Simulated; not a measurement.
**The energy per atom of LiSn (P2/m)**

A reference phase for chemical potentials: LiSn (P2/m).

Main program and level: unnamed code; plane-wave PAW DFT, PBEsol; relaxation of a reference phase for chemical potentials; PAW set soft_1.

**1. The structure**

Symmetry: P2/m, No. 10, monoclinic system. Conventional cell: a = 5.181 Å, b = 3.139 Å, c = 7.845 Å, α = 90.00°, β = 105.53°, γ = 90.00°. Li has 8 Sn at 2.98 to 3.11 Å and 4 Li at 3.09 to 3.14 Å nearest. Li has 8 Sn at 3.03 to 3.08 Å and 4 Li at 3.09 to 3.14 Å nearest. Nearest to Sn lie 8 Li at 2.98 to 3.11 Å and 4 Sn at 3.00 to 3.21 Å. Sn has 8 Li at 3.01 to 3.03 Å and 4 Sn at 3.14 to 3.21 Å nearest. Farther neighbours are not listed.

**2. Reference phase**

Cell and atoms are relaxed together, until forces and stress fall under their thresholds.

Contents of pbesol/input.yaml:

```yaml
crystal:
  lattice:
    - [5.1808658, 0.0, 0.0]
    - [0.0, 3.1385338, 0.0]
    - [-2.1003348, 0.0, 7.5585265]
  atoms:
    - { symbol: Li, position: [0.72932002, 0.5, 0.67416604] }
    - { symbol: Li, position: [0.5, 0.5, 0.0] }
    - { symbol: Li, position: [0.27067998, 0.5, 0.32583396] }
    - { symbol: Sn, position: [0.76494313, 0.0, 0.33907696] }
    - { symbol: Sn, position: [0.23505687, 0.0, 0.66092304] }
    - { symbol: Sn, position: [0.0, 0.0, 0.0] }
basis:
  ecutwfc: 420
  xc_grid: 2
hamiltonian:
  xc: pbesol
  pseudopotentials: { kind: paw, paw: { folder: soft_1 }, xc_functional: pbe }
kpoints:
  mp_grid: { grid: [8, 12, 5] }
scf:
  occupations: { method: fermi_dirac, width: 0.05 }
  max_iter: 150
output:
  forces: true
  stress: true
relax:
  f_tol: 0.01
  max_steps: 60
  cell: {}
checkpoint:
  write: "../pbesol.run"
  compress: false
  write_wavefunctions: false
  write_every: 100000
```

Launch:

```console
> dft run input.yaml --threads 4 --pin off --max-ram 6594MiB --backend cpu --events-out ev --progress --plain --runs-dir out
```

Numbers of over 12 decimals in the logs are rounded to 6 here.

Log:

```text
[... repeated set-up lines and file paths are left out, and long positions are rounded to six places ...]
Engine: dft, aarch64-unknown-linux-gnu
Pseudopotentials: kind: paw
Pseudopotential: Li, paw, valence charge 3, recommended cutoff 420 eV (normal), soft_1/Li.paw
Pseudopotential: Sn, paw, valence charge 14, recommended cutoff 420 eV (normal), soft_1/Sn.paw
Functional definition: PBEsol
  exchange = pbesol_x
  correlation = pbesol_c
Crystal: 6 atoms, lattice volume = 122.904 Å³
Basis set: ecut = 420 eV, 2407 PW (Γ), exchange–correlation on 72×48×108 points (8 copies of the dense FFT grid, shifted against one another)
Bands: 32, of which v1, the nominal top of the filled ones, is band 26 counted from 1 (25 counted from 0)
Symmetry: 4 space group operations
Space group: P2/m (ITA 10), of the structure as read, at distance tolerance 5.0e-5 Å
k-points: 147 of 480
Non-local potential: Li, projectors of the file, l = 0: 3, l = 1: 2, l = 2: 1
Non-local potential: Sn, projectors of the file, l = 0: 2, l = 1: 2, l = 2: 2, l = 3: 1
PAW form: soft (Blöchl's): semilocal exchange-correlation on the pseudo side does not see the compensation charge
PAW frozen core: Sn, regenerated for the run's functional, and the local potential with it (the file was generated under x = pbe(κ = 0.804, μ = 0.219515), c = pbe(β = 0.066725))
PAW one-centre angular grid: Li, 110 points (default); XC on 64 Gauss nodes
PAW one-centre angular grid: Sn, 590 points (default); XC on 64 Gauss nodes
Initial density: superposition of atomic densities (chi_scale 0.1, normalization cell, long waves kept (reshape's long-wave potential 0.01 eV rms))
Initial wavefunctions: pseudopotential atomic-orbital guess
Functional: x = pbesol(κ = 0.804, μ = 0.123457), c = pbesol(β = 0.046)
SCF iter   1: F=—  HF=-18461.140986 eV  |F-HF|=—  |Δ(HF+E_count)|=         —  Δρ=2.17e-2  dr2=1.18e0  ethr=3.10e-3  ⟨swp⟩=7.8  Hψ=22446  notcnv=0  defer=3
preconditioner: auto → Kerker (q_TF=auto, 2.356 Å⁻¹)  [metal: Δε(μ)=0.017 eV  Ē_g=17.726 eV  σ=0.050 eV  W_gap=0.08  n_scr=20 (ndim 8)  ℏωp=22.5 eV  f_vac=0.000  D(μ)=1.58/eV (n_scr^D=6)]
SCF iter   2: F=—  HF=-18460.858733 eV  |F-HF|=—  |Δ(HF+E_count)|=   2.82e-1  Δρ=1.36e-2  dr2=4.76e-1  ethr=2.32e-3  ⟨swp⟩=2.1  Hψ=6662  notcnv=0  defer=140
SCF iter   3: F=—  HF=-18460.706313 eV  |F-HF|=—  |Δ(HF+E_count)|=   1.52e-1  Δρ=2.30e-3  dr2=1.98e-2  ethr=9.33e-4  ⟨swp⟩=3.1  Hψ=7031  notcnv=0  defer=140
SCF iter   4: F=—  HF=-18460.700269 eV  |F-HF|=—  |Δ(HF+E_count)|=   6.04e-3  Δρ=9.04e-4  dr2=1.32e-3  ethr=3.89e-5  ⟨swp⟩=2.1  Hψ=6790  notcnv=0  defer=139
SCF iter   5: F=—  HF=-18460.700249 eV  |F-HF|=—  |Δ(HF+E_count)|=   1.96e-5  Δρ=2.06e-4  dr2=9.53e-5  ethr=2.59e-6  ⟨swp⟩=2.7  Hψ=8069  notcnv=0  defer=139
SCF iter   6: F=—  HF=-18460.700235 eV  |F-HF|=—  |Δ(HF+E_count)|=   1.47e-5  Δρ=4.95e-5  dr2=3.71e-6  ethr=1.87e-7  ⟨swp⟩=2.1  Hψ=5655  notcnv=0  defer=139
SCF iter   7: F=—  HF=-18460.700235 eV  |F-HF|=—  |Δ(HF+E_count)|=   2.07e-7  Δρ=2.01e-5  dr2=4.08e-7  ethr=7.27e-9  ⟨swp⟩=2.0  Hψ=7887  notcnv=0  defer=139
SCF iter   8: F=-18460.700234 eV  HF=-18460.700234 eV  |F-HF|=3.74e-9  |Δ(HF+E_count)|=   9.96e-8  Δρ=5.82e-6  dr2=3.30e-8  ethr=1.96e-10  ⟨swp⟩=5.0  Hψ=17235  notcnv=0
SCF 1 converged in 8 iterations: F = -18460.700234 eV  dr2 = 3.30e-8
  greatest PAW one-centre occupation: 1.000 electrons in one spin orbital (limit 2), on the Li atom at site 2 (counted from 0), in its partial waves of l = 0
relax step   1: F+E_penalty+E_count = -18460.70023446 eV  Δ(F+E_penalty+E_count) = +0.000e0 eV  max|allowed force component| = 3.642e-2 eV/Å  Δτ_max = 0.0000 Å  P = -0.741 GPa  Ω = 122.904 Å³  (8 SCF iters, dr2 threshold 1.00e-7 eV, accepted)
[... the SCF cycles and remarks between the steps are left out from here to the last step ...]
relax step   2: F+E_penalty+E_count = -18460.71636262 eV  Δ(F+E_penalty+E_count) = -1.613e-2 eV  max|allowed force component| = 4.910e-2 eV/Å  Δτ_max = 0.0358 Å  P = +0.458 GPa  Ω = 118.811 Å³  energy of the carried Pulay correction = +1.766e-4 eV  (6 SCF iters, dr2 threshold 6.00e-7 eV, accepted)
relax step   3: F+E_penalty+E_count = -18460.71919153 eV  Δ(F+E_penalty+E_count) = -2.829e-3 eV  max|allowed force component| = 1.150e-2 eV/Å  Δτ_max = 0.0205 Å  P = -0.013 GPa  Ω = 119.942 Å³  energy of the carried Pulay correction = +1.272e-4 eV  (5 SCF iters, dr2 threshold 6.00e-7 eV, accepted)
relax step   4: F+E_penalty+E_count = -18460.71936098 eV  Δ(F+E_penalty+E_count) = -1.694e-4 eV  max|allowed force component| = 1.279e-3 eV/Å  Δτ_max = 0.0081 Å  P = -0.009 GPa  Ω = 119.909 Å³  energy of the carried Pulay correction = +1.286e-4 eV  (5 SCF iters, dr2 threshold 2.81e-8 eV, accepted)
Initial wavefunctions: pseudopotential atomic-orbital guess (no wavefunctions were taken with the density)
iter 1 solved again at ethr=4.66e-7 eV; its pass at ethr=3.10e-3 eV (dr2=2.38e-4 eV) is discarded
SCF iter   1: F=—  HF=-18460.719238 eV  |F-HF|=—  |Δ(HF+E_count)|=         —  Δρ=2.92e-5  dr2=7.22e-8  ethr=4.66e-7  ⟨swp⟩=3.1  Hψ=33017  notcnv=0
eigensolver tolerance schedule: the retry pair's looser diagonalisation over-reported the residual by 3287.48 of it (diagonalisation noise at 0.98 of the residual, at the tolerance the schedule requests for it); [...]
SCF iter   2: F=—  HF=-18460.719241 eV  |F-HF|=—  |Δ(HF+E_count)|=   3.68e-6  Δρ=1.51e-5  dr2=2.36e-8  ethr=1.42e-10  ⟨swp⟩=3.0  Hψ=9775  notcnv=0
SCF iter   3: F=—  HF=-18460.719241 eV  |F-HF|=—  |Δ(HF+E_count)|=   1.11e-7  Δρ=1.74e-6  dr2=2.86e-9  ethr=4.63e-11  ⟨swp⟩=2.0  Hψ=8020  notcnv=0
SCF iter   4: F=—  HF=-18460.719241 eV  |F-HF|=—  |Δ(HF+E_count)|=   1.07e-9  Δρ=6.96e-7  dr2=7.70e-10  ethr=5.62e-12  ⟨swp⟩=2.0  Hψ=6943  notcnv=0
SCF iter   5: F=—  HF=-18460.719241 eV  |F-HF|=—  |Δ(HF+E_count)|=  1.67e-10  Δρ=2.18e-7  dr2=1.44e-10  ethr=1.51e-12  ⟨swp⟩=1.7  Hψ=4915  notcnv=0
SCF iter   6: F=-18460.719241 eV  HF=-18460.719241 eV  |F-HF|=1.82e-11  |Δ(HF+E_count)|=  2.18e-11  Δρ=6.69e-8  dr2=9.90e-12  ethr=1.00e-12  ⟨swp⟩=5.0  Hψ=15808  notcnv=0
SCF 5 converged in 6 iterations: F = -18460.719241 eV  dr2 = 9.90e-12
relax step   5: F+E_penalty+E_count = -18460.71924127 eV  Δ(F+E_penalty+E_count) = +1.197e-4 eV  max|allowed force component| = 1.293e-3 eV/Å  Δτ_max = 0.0000 Å  P = -0.009 GPa  Ω = 119.909 Å³  stress off target by 3.58e-2 GPa  SCF on the basis re-selected at this cell (its energy is not comparable with the rows above)  (6 SCF iters)
basis re-selected at this cell: Δ(F+E_penalty+E_count) = +1.197e-4 eV, ΔP = -0.000 GPa vs the last step (what re-selecting the basis moved, of the pressure what is left beyond the Pulay correction that the steps carried, after the strain that the cell walked [...]
SCF converged after 6 iterations
Free energy (F): -18460.719241 eV
Harris-Foulkes:  -18460.719241 eV  (|F-HF|=1.82e-11)
Internal energy: -18460.704274 eV  (E = F + TS)
E sigma→0 (E₀):  -18460.711757 eV
Entropy (-TS):   -0.014968 eV (-2.495 meV/atom)
Fermi energy:    8.242875 eV
--- Per-component energies (eV) ---
  E_band       = -552.952345
  E_kinetic    = 555.067984
  E_local      = -3794.663254  (includes V_loc(G=0)·N_el)
  E_nonlocal   = 381.928713
  E_hartree    = 1801.083540
  E_xc         = -402.009837
  E_vxc        = -277.479935  (∫ρ·V_xc dr)
  E_paw        = -12955.281394  (= ΣΔE_a)
  E_vpaw       = -1019.974450  (= ΣTr[D̂ρ^β])
  E_aug_tail   = 0.001644  (compensation charges beyond the density's cutoff)
  E_ewald      = -4047.686188
  E_core_change = 0.854519  (= ΣΔE_core)
  E_smearing   = -0.014968  (= −TS)
  E_closure    = -0.000000  (closes the sum)
  Σ components = -18460.719241   (vs F -18460.719241, Δ=0.00e0)
--- Forces (eV/Å), atoms counted from 1 ---
  atom   1  Li    -0.00122324     0.00000000    -0.00104776
  atom   2  Li     0.00000000     0.00000000     0.00000000
  atom   3  Li     0.00122324    -0.00000000     0.00104776
  atom   4  Sn    -0.00093878     0.00000000    -0.00129302
  atom   5  Sn     0.00093878    -0.00000000     0.00129302
  atom   6  Sn     0.00000000     0.00000000    -0.00000000
  max |Σ_I F_I| component: 2.17e-19 eV/Å
--- Stress (GPa, compression-positive) ---
       -0.004268       0.000000      -0.002363
        0.000000       0.012283      -0.000000
       -0.002363      -0.000000      -0.035623
  P = ⅓ Tr σ = -0.0092 GPa (-0.092 kbar)
--- Relaxed structure (4 steps of the walk, 4 accepted, 1 SCFs on fresh bases) ---
  F+E_penalty+E_count = -18460.71924127 eV   max|allowed force component| = 1.293e-3 eV/Å   (the final SCF, on the basis selected at the relaxed cell)
  cell:  # Å, volume = 119.9094 Å³
    - [5.092267, 0, 0.010348]
    - [0, 3.178176, 0]
    - [-2.049320, 0, 7.404913]
  atoms:
    - { symbol: Li, position: [0.734585, 0.500000, 0.671251] }
    - { symbol: Li, position: [0.5, 0.500000, 0.0] }
    - { symbol: Li, position: [0.265415, 0.500000, 0.328749] }
    - { symbol: Sn, position: [0.756172, 0, 0.339048] }
    - { symbol: Sn, position: [0.243828, 0, 0.660952] }
    - { symbol: Sn, position: [1.674163685128468e-19, 0, 0.0] }
```

It took 37 s on 4 threads of Arm Neoverse V1, shared host; peak memory 0.73 GiB.

Relaxation path:

```
step  energy less that of the first step (eV)  largest force component (eV/Å)  pressure (GPa)  volume (Å³)
   1                                   0.0000                          0.0364           -0.74       122.90
   2                                  -0.0161                          0.0491            0.46       118.81
   3                                  -0.0190                          0.0115           -0.01       119.94
   4                                  -0.0191                          0.0013           -0.01       119.91
  5*                                  -0.0190                          0.0013           -0.01       119.91
```

Relaxation steps marked * repeat the geometry before them on a plane-wave basis chosen anew for their cell, so energy and pressure can jump there.

Forces are held to the 4 operations that the run works with; a distortion that breaks them can't arise in this run.

```
     cell as run  before   after  change
           a (Å)   5.181   5.092  -1.7 %
           b (Å)   3.139   3.178  +1.3 %
           c (Å)   7.845   7.683  -2.1 %
           β (°)  105.53  105.35  -0.2 %
volume (Å³/atom)   20.48   19.98  -2.4 %
```

The atoms that moved most (Å, as changes of fractional coordinates times the final cell):

```
atom      dx     dy      dz  length
 Sn5   0.045  0.000   0.000   0.045
 Sn4  -0.045  0.000   0.000   0.045
 Li3  -0.033  0.000   0.022   0.039
 Li1   0.033  0.000  -0.022   0.039
```

The relaxed structure:

```xyz
6
Lattice="5.0923 0.0000 0.0103 0.0000 3.1782 0.0000 -2.0493 0.0000 7.4049" Properties=species:S:1:pos:R:3 pbc="T T T"
Li    2.3651    1.5891    4.9782
Li    2.5461    1.5891    0.0052
Li    0.6779    1.5891    2.4371
Sn    3.1558    0.0000    2.5184
Sn   -0.1129    0.0000    4.8968
Sn    0.0000    0.0000    0.0000
```

Numbers from this step:

* energy per atom on the program's zero: -3076.7853 eV

The relaxation ends with a largest force component of 0.0013 eV/Å and a pressure of -0.01 GPa.

**3. Outcome**

```
formation energy from Li (bcc) and Sn (alpha-Sn (diamond)) : -0.376 eV/atom
volume per atom, start and end                             : 20.48 and 19.98 Å³
cell vectors at the end, lengths                           : 5.092, 3.178, 7.683 Å
```

In words: The cell shrank by 2.4 % in volume. From the first step to the last the energy fell by 0.019 eV, across changes of basis, and the largest move was 0.045 Å (Sn5 and 1 other atom alike). The energy per atom is on the program's own zero and has a meaning only in differences between runs alike.

[Logs are printed without paths, hosts, clocks, repeated set-up lines and the standing remarks that a program may print on its own settings, such as how far it seeks lower states.]

[Elemental Th, Pa, Ac and Ra were run at their measured lattice, without relaxation.]

[Hosts, paths, dates, database ids (printed as entryN), source tags and the programs' standing remarks are cut or masked in the printed files.]
